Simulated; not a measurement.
## Ru_Al (0) in a 64-atom cell of AlH3 (R-3c)

Wanted: the geometry of Ru_Al at charge 0 in AlH3 (R-3c), and the states that it brings. We take a cell of 64 host atoms with 1 Al taken out and 1 Ru put in.

Calculated with an electronic-structure code; plane-wave PAW DFT, PBEsol; relaxation and single points of a defect supercell.

## Step 1: The structure

The cell holds 64 atoms: 15 Al, 48 H and 1 Ru. Cell: a = 9.317 Å, b = 9.317 Å, c = 9.317 Å, α = 55.6°, β = 55.6°, γ = 55.6°. It derives from AlH3 (space group R-3c). Nearest the centre at fractional (0.500, 0.500, 0.500): Ru58 at 0.00 Å, H56 at 1.72 Å, H23 at 1.72 Å, H28 at 1.72 Å, H43 at 1.72 Å, H13 at 1.72 Å, H38 at 1.72 Å, H27 at 3.09 Å.

The host's dielectric constants go in as inputs: (4.97, 4.97, 5.17) for the electrons alone, (11.61, 11.61, 14.44) with the ions, computed on the host (DFPT, PBEsol).

The cell's shortest repeat is 8.7 Å.

Spin is on, and the cell's moment is fixed at 3 μB.

## Step 2: Geometry, PBEsol

Random displacements of about 0.08 Å break the site symmetry at the start, so that the relaxation can reach a distorted minimum if there is one. Forces are taken at the zone centre alone. The moment is locked at 3 μB to get this spin state; other moments, where tried, are runs of their own.

Contents of q0_M3.relax/input.yaml:

```yaml
crystal:
  lattice:
    - [4.34545329, 2.50884866, 7.8504545]
    - [-4.34545329, 2.50884866, 7.8504545]
    - [0.0, -5.01769722, 7.85045453]
  atoms:
    - { symbol: Al, position: [0.25, 0.25, 0.25] }
    - { symbol: Al, position: [0.0, 0.0, 0.0] }
    - { symbol: H, position: [0.20120597, 0.375, 0.04879403] }
    - { symbol: H, position: [0.375, 0.04879403, 0.20120597] }
    - { symbol: H, position: [0.45120597, 0.29879403, 0.125] }
    - { symbol: H, position: [0.125, 0.45120597, 0.29879403] }
    - { symbol: H, position: [0.29879403, 0.125, 0.45120597] }
    - { symbol: H, position: [0.04879403, 0.20120597, 0.375] }
    - { symbol: Al, position: [0.25, 0.25, 0.75] }
    - { symbol: Al, position: [0.0, 0.0, 0.5] }
    - { symbol: H, position: [0.20120597, 0.375, 0.54879403] }
    - { symbol: H, position: [0.375, 0.04879403, 0.70120597] }
    - { symbol: H, position: [0.45120597, 0.29879403, 0.625] }
    - { symbol: H, position: [0.125, 0.45120597, 0.79879403] }
    - { symbol: H, position: [0.29879403, 0.125, 0.95120597] }
    - { symbol: H, position: [0.04879403, 0.20120597, 0.875] }
    - { symbol: Al, position: [0.25, 0.75, 0.25] }
    - { symbol: Al, position: [0.0, 0.5, 0.0] }
    - { symbol: H, position: [0.20120597, 0.875, 0.04879403] }
    - { symbol: H, position: [0.375, 0.54879403, 0.20120597] }
    - { symbol: H, position: [0.45120597, 0.79879403, 0.125] }
    - { symbol: H, position: [0.125, 0.95120597, 0.29879403] }
    - { symbol: H, position: [0.29879403, 0.625, 0.45120597] }
    - { symbol: H, position: [0.04879403, 0.70120597, 0.375] }
    - { symbol: Al, position: [0.25, 0.75, 0.75] }
    - { symbol: Al, position: [0.0, 0.5, 0.5] }
    - { symbol: H, position: [0.20120597, 0.875, 0.54879403] }
    - { symbol: H, position: [0.375, 0.54879403, 0.70120597] }
    - { symbol: H, position: [0.45120597, 0.79879403, 0.625] }
    - { symbol: H, position: [0.125, 0.95120597, 0.79879403] }
    - { symbol: H, position: [0.29879403, 0.625, 0.95120597] }
    - { symbol: H, position: [0.04879403, 0.70120597, 0.875] }
    - { symbol: Al, position: [0.75, 0.25, 0.25] }
    - { symbol: Al, position: [0.5, 0.0, 0.0] }
    - { symbol: H, position: [0.70120597, 0.375, 0.04879403] }
    - { symbol: H, position: [0.875, 0.04879403, 0.20120597] }
    - { symbol: H, position: [0.95120597, 0.29879403, 0.125] }
    - { symbol: H, position: [0.625, 0.45120597, 0.29879403] }
    - { symbol: H, position: [0.79879403, 0.125, 0.45120597] }
    - { symbol: H, position: [0.54879403, 0.20120597, 0.375] }
    - { symbol: Al, position: [0.75, 0.25, 0.75] }
    - { symbol: Al, position: [0.5, 0.0, 0.5] }
    - { symbol: H, position: [0.70120597, 0.375, 0.54879403] }
    - { symbol: H, position: [0.875, 0.04879403, 0.70120597] }
    - { symbol: H, position: [0.95120597, 0.29879403, 0.625] }
    - { symbol: H, position: [0.625, 0.45120597, 0.79879403] }
    - { symbol: H, position: [0.79879403, 0.125, 0.95120597] }
    - { symbol: H, position: [0.54879403, 0.20120597, 0.875] }
    - { symbol: Al, position: [0.75, 0.75, 0.25] }
    - { symbol: Al, position: [0.5, 0.5, 0.0] }
    - { symbol: H, position: [0.70120597, 0.875, 0.04879403] }
    - { symbol: H, position: [0.875, 0.54879403, 0.20120597] }
    - { symbol: H, position: [0.95120597, 0.79879403, 0.125] }
    - { symbol: H, position: [0.625, 0.95120597, 0.29879403] }
    - { symbol: H, position: [0.79879403, 0.625, 0.45120597] }
    - { symbol: H, position: [0.54879403, 0.70120597, 0.375] }
    - { symbol: Al, position: [0.75, 0.75, 0.75] }
    - { symbol: Ru, position: [0.5, 0.5, 0.5], spin: 3.0 }
    - { symbol: H, position: [0.70120597, 0.875, 0.54879403] }
    - { symbol: H, position: [0.875, 0.54879403, 0.70120597] }
    - { symbol: H, position: [0.95120597, 0.79879403, 0.625] }
    - { symbol: H, position: [0.625, 0.95120597, 0.79879403] }
    - { symbol: H, position: [0.79879403, 0.625, 0.95120597] }
    - { symbol: H, position: [0.54879403, 0.70120597, 0.875] }
  host:
    repeats: [2, 2, 2]
    atoms:
      - { symbol: Al, position: [0.5, 0.5, 0.5] }
      - { symbol: Al, position: [0.0, 0.0, 0.0] }
      # ... 6 more atoms of the perfect host
basis:
  ecutwfc: 420
  xc_grid: 2
hamiltonian:
  xc: pbesol
kpoints:
  mp_grid: { grid: [1, 1, 1] }
magnetization:
  spin_polarized: true
  initial_magnetization: 3
  spin_locking: { lock_magnetization: hard }
scf:
  occupations: { method: fixed }
  max_iter: 100
output:
  forces: true
  charged_corrections:
    epsilon: [4.97, 4.97, 5.17]
    static_epsilon: [11.61, 11.61, 14.44]
    defect_position: [0.5, 0.5, 0.5]
relax:
  f_tol: 0.01
  max_steps: 80
  random_displacement: { amplitude: 0.08, seed: 7914 }
checkpoint:
  write: "../q0_M3.relax.run"
  compress: false
  write_wavefunctions: true
  write_every: 100000
```

The run is started by

```console
$ dft run input.yaml --threads 2 --pin off --max-ram 3768MiB --backend cpu --events-out ev --progress --plain --runs-dir out
```

Numbers of over 12 decimals in the logs are rounded to 6 here.

The log of the run:

```text
[... repeated set-up lines and file paths are left out, and long positions are rounded to six places ...]
Engine: dft, aarch64-unknown-linux-gnu
Pseudopotentials: kind: paw
Pseudopotential: Al, paw, valence charge 3, recommended cutoff 420 eV (normal), Al.paw
Pseudopotential: H, paw, valence charge 1, recommended cutoff 420 eV (normal), H.paw
Pseudopotential: Ru, paw, valence charge 16, recommended cutoff 420 eV (normal), Ru.paw
Functional definition: PBEsol
  exchange = pbesol_x
  correlation = pbesol_c
Crystal: 64 atoms, lattice volume = 513.518 Å³
Basis set: ecut = 420 eV, 10017 PW (Γ), exchange–correlation on 128×128×128 points (8 copies of the dense FFT grid, shifted against one another)
Bands: 120, of which v1, the nominal top of the filled ones, is band 55 counted from 1 (54 counted from 0)
Symmetry: 1 space group operations
k-points: 1
Non-local potential: Al, projectors of the file, l = 0: 2, l = 1: 2, l = 2: 1
Non-local potential: H, projectors of the file, l = 0: 2, l = 1: 1
Non-local potential: Ru, projectors of the file, l = 0: 3, l = 1: 2, l = 2: 2, l = 3: 1
PAW form: soft (Blöchl's): semilocal exchange-correlation on the pseudo side does not see the compensation charge
PAW frozen core: Al, regenerated for the run's functional, and the local potential with it (the file was generated under x = pbe(κ = 0.804, μ = 0.219515), c = pbe(β = 0.066725))
PAW frozen core: Ru, regenerated for the run's functional, and the local potential with it (the file was generated under x = pbe(κ = 0.804, μ = 0.219515), c = pbe(β = 0.066725))
PAW one-centre angular grid: Al, 110 points (default); XC on 64 Gauss nodes
PAW one-centre angular grid: H, 110 points (default); XC on 64 Gauss nodes
PAW one-centre angular grid: Ru, 590 points (default); XC on 64 Gauss nodes
Initial density: superposition of atomic densities (chi_scale 0.1, normalization cell, long waves kept (reshape's long-wave potential 0.10 eV rms))
Starting moments: Σ|m| = 3 μB on 1 of 64 sites
Initial wavefunctions: pseudopotential atomic-orbital guess
Functional: x = pbesol(κ = 0.804, μ = 0.123457), c = pbesol(β = 0.046)
SCF iter   1: F=—  HF=-14450.929095 eV  |F-HF|=—  |Δ(HF+E_count)|=         —  Δρ=7.54e-2 (↑7.54e-2 ↓5.17e-2)  dr2=1.33e2  dr2_m=1.87e0  M=3.000 μB ∫|m|=3.090 μB  β_m=0.30  ethr=3.10e-3  ⟨swp⟩=5.0  Hψ=778  notcnv=0  defer=112
preconditioner: auto → Resta (q_TF=auto, 2.107 Å⁻¹)  ε∞=3.0  [insulator: Δε(μ)=0.530 eV  Ē_g=11.606 eV  n_scr=70 (ndim 8)  ℏωp=16.5 eV  f_vac=0.000  ε∞_Penn≈3.0]
spin=Collinear: Resta preconditioning applied to the charge; magnetization (m = ρ↑ − ρ↓) channel mixes plain (no charge-response kernel on spin).
SCF iter   2: F=—  HF=-14436.008886 eV  |F-HF|=—  |Δ(HF+E_count)|=    1.49e1  Δρ=5.05e-2 (↑3.11e-2 ↓5.05e-2)  dr2=4.60e1  dr2_m=1.90e0  M=3.000 μB ∫|m|=3.092 μB  β_m=0.27  ethr=3.10e-3  ⟨swp⟩=4.0  Hψ=451  notcnv=0  defer=127
SCF iter   3: F=—  HF=-14432.449239 eV  |F-HF|=—  |Δ(HF+E_count)|=    3.56e0  Δρ=2.97e-2 (↑2.97e-2 ↓2.85e-2)  dr2=1.47e1  dr2_m=5.66e-1  M=3.000 μB ∫|m|=3.169 μB  β_m=0.41  ethr=3.10e-3  ⟨swp⟩=3.0  Hψ=382  notcnv=0  defer=121
SCF iter   4: F=—  HF=-14429.346763 eV  |F-HF|=—  |Δ(HF+E_count)|=    3.10e0  Δρ=1.89e-2 (↑1.27e-2 ↓1.89e-2)  dr2=5.36e0  dr2_m=3.95e-1  M=3.000 μB ∫|m|=3.062 μB  β_m=0.37  ethr=3.10e-3  ⟨swp⟩=2.5  Hψ=373  notcnv=0  defer=125
SCF iter   5: F=—  HF=-14428.970211 eV  |F-HF|=—  |Δ(HF+E_count)|=   3.77e-1  Δρ=1.02e-2 (↑5.66e-3 ↓1.02e-2)  dr2=4.41e-1  dr2_m=2.18e-1  M=3.000 μB ∫|m|=3.228 μB  β_m=0.32  ethr=3.10e-3  ⟨swp⟩=1.5  Hψ=194  notcnv=0  defer=118
SCF iter   6: F=—  HF=-14428.975526 eV  |F-HF|=—  |Δ(HF+E_count)|=   5.31e-3  Δρ=9.09e-3 (↑3.85e-3 ↓9.09e-3)  dr2=3.89e-1  dr2_m=1.54e-1  M=3.000 μB ∫|m|=3.216 μB  β_m=0.66  ethr=4.05e-4  ⟨swp⟩=1.0  Hψ=186  notcnv=0  defer=118
SCF iter   7: F=—  HF=-14429.004799 eV  |F-HF|=—  |Δ(HF+E_count)|=   2.93e-2  Δρ=6.60e-3 (↑9.11e-4 ↓6.60e-3)  dr2=1.13e-1  dr2_m=4.69e-2  M=3.000 μB ∫|m|=3.156 μB  β_m=0.54  ethr=3.57e-4  ⟨swp⟩=2.5  Hψ=216  notcnv=0  defer=127
SCF iter   8: F=—  HF=-14429.003075 eV  |F-HF|=—  |Δ(HF+E_count)|=   1.72e-3  Δρ=3.11e-3 (↑5.32e-4 ↓3.11e-3)  dr2=3.19e-2  dr2_m=1.13e-2  M=3.000 μB ∫|m|=3.143 μB  β_m=0.53  ethr=1.04e-4  ⟨swp⟩=2.0  Hψ=245  notcnv=0  defer=127
SCF iter   9: F=—  HF=-14429.001895 eV  |F-HF|=—  |Δ(HF+E_count)|=   1.18e-3  Δρ=1.88e-3 (↑5.59e-4 ↓1.88e-3)  dr2=1.04e-2  dr2_m=4.71e-3  M=3.000 μB ∫|m|=3.140 μB  β_m=0.64  ethr=2.93e-5  ⟨swp⟩=2.0  Hψ=126  notcnv=0  defer=121
SCF iter  10: F=—  HF=-14429.001885 eV  |F-HF|=—  |Δ(HF+E_count)|=   9.44e-6  Δρ=5.93e-4 (↑4.30e-4 ↓5.93e-4)  dr2=2.80e-3  dr2_m=6.73e-4  M=3.000 μB ∫|m|=3.142 μB  β_m=0.72  ethr=9.57e-6  ⟨swp⟩=2.0  Hψ=150  notcnv=0  defer=123
SCF iter  11: F=—  HF=-14429.001920 eV  |F-HF|=—  |Δ(HF+E_count)|=   3.51e-5  Δρ=4.08e-4 (↑2.69e-4 ↓4.08e-4)  dr2=5.39e-4  dr2_m=3.31e-4  M=3.000 μB ∫|m|=3.142 μB  β_m=0.77  ethr=2.57e-6  ⟨swp⟩=1.0  Hψ=122  notcnv=0  defer=119
SCF iter  12: F=—  HF=-14429.002250 eV  |F-HF|=—  |Δ(HF+E_count)|=   3.30e-4  Δρ=4.08e-4 (↑1.51e-4 ↓4.08e-4)  dr2=9.74e-4  dr2_m=2.11e-4  M=3.000 μB ∫|m|=3.142 μB  β_m=0.78  ethr=4.94e-7  ⟨swp⟩=1.5  Hψ=236  notcnv=0  defer=118
SCF iter  13: F=—  HF=-14429.002234 eV  |F-HF|=—  |Δ(HF+E_count)|=   1.63e-5  Δρ=1.29e-4 (↑3.29e-5 ↓1.29e-4)  dr2=1.19e-4  dr2_m=2.00e-5  M=3.000 μB ∫|m|=3.142 μB  β_m=0.83  ethr=4.94e-7  ⟨swp⟩=2.0  Hψ=208  notcnv=0  defer=119
SCF iter  14: F=—  HF=-14429.002237 eV  |F-HF|=—  |Δ(HF+E_count)|=   2.38e-6  Δρ=2.65e-4 (↑6.33e-6 ↓2.65e-4)  dr2=1.53e-4  dr2_m=8.38e-5  M=3.000 μB ∫|m|=3.142 μB  β_m=0.91  ethr=1.09e-7  ⟨swp⟩=2.5  Hψ=181  notcnv=0  defer=119
SCF iter  15: F=—  HF=-14429.002239 eV  |F-HF|=—  |Δ(HF+E_count)|=   2.30e-6  Δρ=2.21e-4 (↑4.71e-6 ↓2.21e-4)  dr2=1.20e-4  dr2_m=5.72e-5  M=3.000 μB ∫|m|=3.142 μB  β_m=0.94  ethr=1.09e-7  ⟨swp⟩=1.5  Hψ=124  notcnv=0  defer=119
SCF iter  16: F=—  HF=-14429.002240 eV  |F-HF|=—  |Δ(HF+E_count)|=   1.30e-6  Δρ=5.08e-5 (↑6.34e-6 ↓5.08e-5)  dr2=7.67e-6  dr2_m=3.36e-6  M=3.000 μB ∫|m|=3.142 μB  β_m=0.94  ethr=1.09e-7  ⟨swp⟩=2.0  Hψ=181  notcnv=0  defer=119
SCF iter  17: F=—  HF=-14429.002241 eV  |F-HF|=—  |Δ(HF+E_count)|=   4.02e-7  Δρ=6.23e-5 (↑1.79e-6 ↓6.23e-5)  dr2=7.90e-6  dr2_m=4.67e-6  M=3.000 μB ∫|m|=3.142 μB  β_m=0.94  ethr=7.03e-9  ⟨swp⟩=2.5  Hψ=230  notcnv=0  defer=120
SCF iter  18: F=—  HF=-14429.002241 eV  |F-HF|=—  |Δ(HF+E_count)|=   4.55e-7  Δρ=2.47e-5 (↑1.16e-6 ↓2.47e-5)  dr2=1.33e-6  dr2_m=7.27e-7  M=3.000 μB ∫|m|=3.142 μB  β_m=0.97  ethr=2.29e-9  ⟨swp⟩=2.5  Hψ=589  notcnv=0
[...]
relax step   4: F+E_penalty+E_count = -14430.84848363 eV  Δ(F+E_penalty+E_count) = -8.047e-2 eV  max|allowed force component| = 1.442e0 eV/Å  Δτ_max = 0.1951 Å  (8 SCF iters, dr2 threshold 1.82e-5 eV, accepted)
relax step   5: F+E_penalty+E_count = -14430.99058687 eV  Δ(F+E_penalty+E_count) = -1.421e-1 eV  max|allowed force component| = 2.493e-1 eV/Å  Δτ_max = 0.1058 Å  (6 SCF iters, dr2 threshold 1.00e-4 eV, accepted)
relax step   6: F+E_penalty+E_count = -14431.03199014 eV  Δ(F+E_penalty+E_count) = -4.140e-2 eV  max|allowed force component| = 2.755e-1 eV/Å  Δτ_max = 0.2000 Å  (7 SCF iters, dr2 threshold 3.88e-6 eV, accepted)
relax step   7: F+E_penalty+E_count = -14431.05836548 eV  Δ(F+E_penalty+E_count) = -2.638e-2 eV  max|allowed force component| = 4.424e-2 eV/Å  Δτ_max = 0.0672 Å  (7 SCF iters, dr2 threshold 4.74e-6 eV, accepted)
relax step   8: F+E_penalty+E_count = -14431.06220145 eV  Δ(F+E_penalty+E_count) = -3.836e-3 eV  max|allowed force component| = 4.165e-2 eV/Å  Δτ_max = 0.0293 Å  (7 SCF iters, dr2 threshold 1.22e-7 eV, accepted)
relax step   9: F+E_penalty+E_count = -14431.06455489 eV  Δ(F+E_penalty+E_count) = -2.353e-3 eV  max|allowed force component| = 2.551e-2 eV/Å  Δτ_max = 0.0207 Å  (7 SCF iters, dr2 threshold 1.08e-7 eV, accepted)
relax step  10: F+E_penalty+E_count = -14431.06572110 eV  Δ(F+E_penalty+E_count) = -1.166e-3 eV  max|allowed force component| = 1.410e-2 eV/Å  Δτ_max = 0.0239 Å  (7 SCF iters, dr2 threshold 2.44e-7 eV, accepted)
SCF iter   1: F=—  HF=-14431.066141 eV  |F-HF|=—  |Δ(HF+E_count)|=         —  Δρ=4.79e-4 (↑4.79e-4 ↓4.42e-4)  dr2=1.95e-3  dr2_m=3.69e-4  M=3.000 μB ∫|m|=3.084 μB  β_m=0.30  ethr=2.59e-5  ⟨swp⟩=5.0  Hψ=531  notcnv=0  defer=127
SCF iter   2: F=—  HF=-14431.065972 eV  |F-HF|=—  |Δ(HF+E_count)|=   1.68e-4  Δρ=3.36e-4 (↑3.36e-4 ↓3.12e-4)  dr2=8.30e-4  dr2_m=1.87e-4  M=3.000 μB ∫|m|=3.084 μB  β_m=0.56  ethr=1.79e-6  ⟨swp⟩=1.0  Hψ=256  notcnv=0  defer=126
SCF iter   3: F=—  HF=-14431.066004 eV  |F-HF|=—  |Δ(HF+E_count)|=   3.20e-5  Δρ=2.07e-4 (↑1.63e-4 ↓2.07e-4)  dr2=1.12e-3  dr2_m=2.05e-5  M=3.000 μB ∫|m|=3.084 μB  β_m=0.44  ethr=7.62e-7  ⟨swp⟩=2.0  Hψ=234  notcnv=0  defer=120
SCF iter   4: F=—  HF=-14431.065858 eV  |F-HF|=—  |Δ(HF+E_count)|=   1.46e-4  Δρ=2.16e-5 (↑1.86e-5 ↓2.16e-5)  dr2=6.34e-6  dr2_m=5.26e-7  M=3.000 μB ∫|m|=3.084 μB  β_m=0.60  ethr=7.62e-7  ⟨swp⟩=2.0  Hψ=197  notcnv=0  defer=120
SCF iter   5: F=—  HF=-14431.066107 eV  |F-HF|=—  |Δ(HF+E_count)|=   2.49e-4  Δρ=4.37e-6 (↑4.37e-6 ↓3.66e-6)  dr2=1.64e-7  dr2_m=2.28e-8  M=3.000 μB ∫|m|=3.084 μB  β_m=0.72  ethr=5.81e-9  ⟨swp⟩=2.5  Hψ=231  notcnv=0  defer=118
iter 6 did not close the SCF: its close was put off for a magnetic moment that had not settled (scf_convergence_deferred on its scf_iter line)
SCF iter   6: F=-14431.066107 eV  HF=-14431.066107 eV  |F-HF|=1.01e-8  |Δ(HF+E_count)|=   6.84e-8  Δρ=1.31e-6 (↑1.31e-6 ↓1.27e-6)  dr2=1.58e-8  dr2_m=2.97e-9  M=3.000 μB ∫|m|=3.084 μB  β_m=0.82  ethr=9.17e-11  ⟨swp⟩=4.0  Hψ=468  notcnv=0
SCF iter   7: F=-14431.066107 eV  HF=-14431.066107 eV  |F-HF|=2.47e-10  |Δ(HF+E_count)|=   1.33e-8  Δρ=3.32e-7 (↑2.58e-7 ↓3.32e-7)  dr2=1.49e-9  dr2_m=1.63e-10  M=3.000 μB ∫|m|=3.084 μB  ethr=1.45e-11  ⟨swp⟩=1.5  Hψ=472  notcnv=0
SCF 11 converged in 7 iterations: F = -14431.066107 eV  dr2 = 1.49e-9
relax step  11: F+E_penalty+E_count = -14431.06610714 eV  Δ(F+E_penalty+E_count) = -3.860e-4 eV  max|allowed force component| = 8.849e-3 eV/Å  Δτ_max = 0.0134 Å  (7 SCF iters, accepted)
NSCF: frozen V_eff on 1 k-points
the band table was solved once a step of the walk had ended and its energy, with any forces and stress, was formed, with the checks that follow a solve (1494 applications of the Hamiltonian). They found nothing against the state; [...]
SCF converged after 7 iterations
Stability checked in part: among states of this total moment the steps that led to this state did not find it unstable. No probe was made; neither looks for a lower state of another moment (fixed_total_moment; see scf.lower_state_search)
Magnetization: 3.0000 μB (56.0000 up, 53.0000 down)
Absolute magnetization: 3.0838 μB (∫|ρ↑−ρ↓|, with the PAW one-centre terms)
Spin contamination: 0.0048 ħ² per cell (⟨S²⟩ above its minimum at these occupations)
Per-site moments (μB) at R_I (Å): [(0.014575, 0.715142), (0.020395, 0.703408), (0.00495055, 0.715356), [... 61 left out ...]
Free energy (F): -14431.066107 eV
Harris-Foulkes:  -14431.066107 eV  (|F-HF|=2.47e-10)
Internal energy: -14431.066107 eV  (E = F + TS)
E sigma→0 (E₀):  -14431.066107 eV
Fermi energy:    3.883825 (↑ 4.421413, ↓ 2.100126) eV
--- Per-component energies (eV) ---
  E_band       = -496.389740
  E_kinetic    = 1531.302021
  E_local      = -4022.791533  (includes V_loc(G=0)·N_el)
  E_nonlocal   = 562.631235
  E_hartree    = 1485.860215
  E_xc         = -1207.365143
  E_vxc        = -1233.051301  (∫ρ·V_xc dr)
  E_paw        = -10243.570718  (= ΣΔE_a)
  E_vpaw       = -306.139556  (= ΣTr[D̂ρ^β])
  E_aug_tail   = -0.059755  (compensation charges beyond the density's cutoff)
  E_ewald      = -2537.612810
  E_core_change = 0.540381  (= ΣΔE_core)
  E_smearing   = -0.000000  (= −TS)
  E_closure    = -0.000000  (closes the sum)
  Σ components = -14431.066107   (vs F -14431.066107, Δ=0.00e0)
--- Forces (eV/Å), atoms counted from 1 ---
  atom   1  Al    -0.00074814    -0.00249511    -0.00121705
  atom   2  Al    -0.00445498    -0.00058583    -0.00572861
  [... 10 atoms left out ...]
  atom  13  H     -0.00303270     0.00447215    -0.00277840
  [... 9 atoms left out ...]
  atom  23  H      0.00234182    -0.00111719     0.00400118
  [... 3 atoms left out ...]
  atom  27  H      0.00300759    -0.00121166    -0.00254512
  atom  28  H     -0.00035599    -0.00124715    -0.00277681
  [... 9 atoms left out ...]
  atom  38  H      0.00276516     0.00453248     0.00001387
  [... 4 atoms left out ...]
  atom  43  H      0.00400162    -0.00287819     0.00544120
  [... 4 atoms left out ...]
  atom  48  H     -0.00008649    -0.00446140    -0.00074458
  [... 3 atoms left out ...]
  atom  52  H     -0.00126212     0.00035709     0.00147653
  [... 3 atoms left out ...]
  atom  56  H     -0.00195097     0.00605418     0.00452890
  [... 1 atom left out ...]
  atom  58  Ru    -0.00884907    -0.00621953     0.00432544
  [... 6 atoms left out ...]
  max |Σ_I F_I| component: 3.52e-5 eV/Å
--- Band table (eV) ---
  k-point 0 ↑: bands = ["-69.8908", "-40.2611", "-39.8421", "-39.7725", [... 112 left out ...] "13.3550", "13.3934", "13.5149", "13.6653"]
  k-point 0 ↓: bands = ["-69.1720", "-39.2903", "-39.1892", "-39.1396", [... 112 left out ...] "13.4488", "13.5061", "13.6036", "13.7688"]
--- Relaxed structure (11 steps of the walk, 11 accepted, 0 SCFs on fresh bases) ---
  F+E_penalty+E_count = -14431.06610714 eV   max|allowed force component| = 8.849e-3 eV/Å
  atoms:
    - { symbol: Al, position: [0.257017, 0.246317, 0.248758] }
    - { symbol: Al, position: [0.007828, 0.003538, -0.012674] }
    [... 10 atoms left out ...]
    - { symbol: H, position: [0.469633, 0.303366, 0.620534] }
    [... 9 atoms left out ...]
    - { symbol: H, position: [0.282202, 0.601515, 0.447072] }
    [... 3 atoms left out ...]
    - { symbol: H, position: [0.226387, 0.835957, 0.539266] }
    - { symbol: H, position: [0.396818, 0.516694, 0.739524] }
    [... 9 atoms left out ...]
    - { symbol: H, position: [0.590950, 0.452832, 0.355400] }
    [... 4 atoms left out ...]
    - { symbol: H, position: [0.642152, 0.401558, 0.566045] }
    [... 4 atoms left out ...]
    - { symbol: H, position: [0.547336, 0.194594, 0.895511] }
    [... 3 atoms left out ...]
    - { symbol: H, position: [0.887836, 0.544845, 0.204159] }
    [... 3 atoms left out ...]
    - { symbol: H, position: [0.554193, 0.673590, 0.379103] }
    [... 1 atom left out ...]
    - { symbol: Ru, position: [0.438536, 0.526216, 0.535011] }
    [... 6 atoms left out ...]
```

Elapsed: 76 s, on 2 threads of Arm Neoverse V2, shared host; peak memory 0.74 GiB; 2.4 min of CPU time.

(Part 1 of 2 ends here.)

[Logs are printed without paths, hosts, clocks, repeated set-up lines and the standing remarks that a program may print on its own settings, such as how far it seeks lower states.]

[Hosts, paths, dates, database ids (printed as entryN), source tags and the programs' standing remarks are cut or masked in the printed files.]

[A defect's name tells the site on which it was built; relaxed atoms can leave that site.]

[For some hosts the program warned that the k-mesh of the response run may be too coarse for force constants and the static dielectric constant; such warnings are not shown here.]
